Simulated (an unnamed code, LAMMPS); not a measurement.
# Binding across the interface in a frame of Li+ BF4- in acetonitrile and trimethyl phosphate and ethylene carbonate on GaN(10-10) from 300 K (188 atoms): runs compared

How much energy holds the two parts of a frame of Li+ BF4- in acetonitrile and trimethyl phosphate and ethylene carbonate on GaN(10-10) from 300 K (188 atoms) together and how much does it hang on the functional?

Computed with the unnamed code: Kohn-Sham DFT, PBEsol, PAW (set soft_2), plane waves.

## 1. The cell as built

The cell holds 188 atoms: 50 N, 48 Ga, 22 C, 20 O, 2 P, 40 H, 1 B, 4 F and 1 Li. Its edges and angles: a = 9.567 Å, b = 10.370 Å, c = 22.813 Å, α = 90.0°, β = 90.0°, γ = 90.0°. It derives from GaN (GaN(10-10), 4 layers, 3 x 2 surface cells, a = 3.189 A, c = 5.185 A). 2 acetonitrile, 2 trimethyl phosphate, 4 ethylene carbonate, 1 Li+, 1 BF4- placed at random, at 1.23 g/cm³, on a fixed slab of GaN(10-10), 4 layers, 3 x 2 surface cells, a = 3.189 Å, c = 5.185 Å, filling the gap to the slab's periodic image; overlaps pushed apart, then 10 ps at 550 K with stiff harmonic cages for PF6 and BF4 with UFF radii; Joung-Cheatham ions (J. Phys. Chem. B 112, 9020 (2008)); MMFF94 bonds, angles, torsions, charges and radii (Halgren, J. Comput. Chem. 17, 490 (1996)) in harmonic and 12-6 forms; UFF radii (Rappe et al., J. Am. Chem. Soc. 114, 10024 (1992)) and scaled formal charges on the fixed solid; charges of ions scaled by 0.8. Snapshot after 30 ps at 300 K and fixed volume. Regions: solid, 96 atoms (48 N and 48 Ga); liquid, 92 atoms (22 C, 20 O, 2 P, 40 H, 2 N, 1 B, 4 F and 1 Li).

What the set-up can't give: The network of contacts between molecules at the start is that of the classical potential that made the cell, and needn't be the one that DFT or experiment would give. Only the Γ point is sampled, in a cell whose shortest periodic width is 10 Å. The liquid is relaxed first, so the results are those of a frozen frame at zero temperature.

## 2. The reference run

The reference is a single point at the end of the relaxation.

The parts (lower: solid and upper: liquid) keep their atoms where they stand in it.

Its input, with most atom lines left out:

```yaml
crystal:
  lattice:
    - [9.567, 0.0, 0.0]
    - [0.0, 10.37, 0.0]
    - [0.0, 0.0, 22.8133]
  atoms:
    - { symbol: "N", position: [0.2076, 0.01789, 0.16042] }
    - { symbol: Ga, position: [0.20809, 0.20659, 0.16035] }
    - { symbol: Ga, position: [0.20783, 0.94016, 0.01404] }
    - { symbol: "N", position: [0.20836, 0.26686, 0.00218] }
    - { symbol: "N", position: [0.03984, 0.01973, 0.03909] }
    - { symbol: Ga, position: [0.04089, 0.20749, 0.03713] }
    - { symbol: Ga, position: [0.04043, 0.95422, 0.12281] }
    [... atom lines 8 to 188 left out ...]
kpoints:
  mp_grid: { grid: [1, 1, 1] }
hamiltonian:
  xc: pbesol
scf:
  occupations: { method: fermi_dirac, width: 0.05 }
output:
  forces: true
  stress: true
  populations: intrinsic
  dos:
    method: { smearing: { sigma: 0.1 } }
    de: 0.1
    projected: { site_lists: { B: [B], C: [C], F: [F], Ga: [Ga], H: [H] } }
  eigenvalues: true
  write_density: true
  write_potential: true
  volumetric_format: npy
  elf: true
```

| Item | Value |
| --- | --- |
| free energy per atom | -1175.2262 eV/atom |
| r.m.s. force component | 0.01744 eV/Å |
| pressure | 0.9932 GPa |

Filled and empty levels are parted by 1.72 eV at Γ alone; the mesh holds the band edges only if they fold onto it, so the gap at this level can be narrower or closed, while semilocal functionals tend to narrow gaps against experiment.

## 3. The runs

Each row is one run, on 4 threads of Arm Neoverse V1, shared host. The free energy is the program's total, comparable only between runs with the same functional, potentials and atoms, or as a whole against its parts.

```tsv
run	atoms	outcome	ionic steps, all passes	free energy (eV)	time	host memory (GiB)
Single point at the start	188	converged	-	-220929.683	85 s	4.2
Relaxation	188	converged	29	-220942.526	29 min	4.3
Single point at the relaxed geometry	188	converged	-	-220942.526	2.2 min	4.4
The lower part alone	96	converged	-	-197871.752	52 s	3.2
The upper part alone	92	converged	-	-23067.166	22 s	2.2
Whole cell, LDA	188	converged	-	-218718.086	70 s	4.1
Lower part, LDA	96	converged	-	-195913.467	33 s	2.9
Upper part, LDA	92	converged	-	-22799.204	11 s	1.9
Whole cell, r2SCAN+rVV10	188	cut at the time limit	-	-	7.6 min	7.5
Lower part, r2SCAN+rVV10	96	converged	-	-200373.453	5.3 min	6.4
Upper part, r2SCAN+rVV10	92	converged	-	-23421.140	3.2 min	7.5
```

In some runs the program notes that the exchange-correlation potential is rough where the density is thin.

## 4. Interaction energy

Whole cell less its two parts, each frozen at the geometry of the whole and solved in the same cell with the same functional, so that energy zeros cancel. The upper part is 'liquid' and the lower part 'solid'. The nearest atoms of the two parts stand 2.04 Å apart. The face is 99.21 Å², and the periodic stack holds two interfaces.

```tsv
functional	interaction energy (eV)	of it, the added dispersion term (eV)	per area (meV/Å²)	per area (J/m²)	per atom of the upper part (meV)
PBEsol	-3.608	-	-18.2	-0.29	-39.2
LDA	-5.416	-	-27.3	-0.44	-58.9
```

## 5. Levels of whole and parts

```tsv
cell	gap (eV)	vacuum level at the upper face, over the highest filled level, or over E_F where no gap is given (eV)	moment (μB)
whole	1.72	-	no spin
lower part	1.45	5.61	no spin
upper part	5.59	-	no spin
```

A dash marks a cell without a clear gap, or without a flat potential in the vacuum.

## 6. Outcome

The parts bind with 18.2 meV/Å² (3.61 eV for the cell) at the level PBEsol. At this one geometry the functionals range from -27.3 (LDA) to -18.2 meV/Å² (PBEsol). On the run's k-points the gap of the whole, 1.72 eV, lies 0.26 eV over the smaller of the parts'.

**Limits.** The functionals run at their own default cutoffs. The parts are frozen, so the energy of their deformation isn't counted. The reference functional has no dispersion term, which matters for the binding between molecules or layers.

The DFT runs together took 52 min of wall time.

[Logs are printed without paths, hosts, clocks, repeated set-up lines and the standing remarks that a program may print on its own settings, such as how far it seeks lower states.]

[Hosts, paths, dates, database ids (printed as entryN), source tags and the programs' standing remarks are cut or masked in the printed files.]

[The MMFF94 radii named for the starting cell were scaled by 0.96; in molecules described by MMFF94, hydrogen bound to N, O or S took a small fixed 12-6 site in their place.]
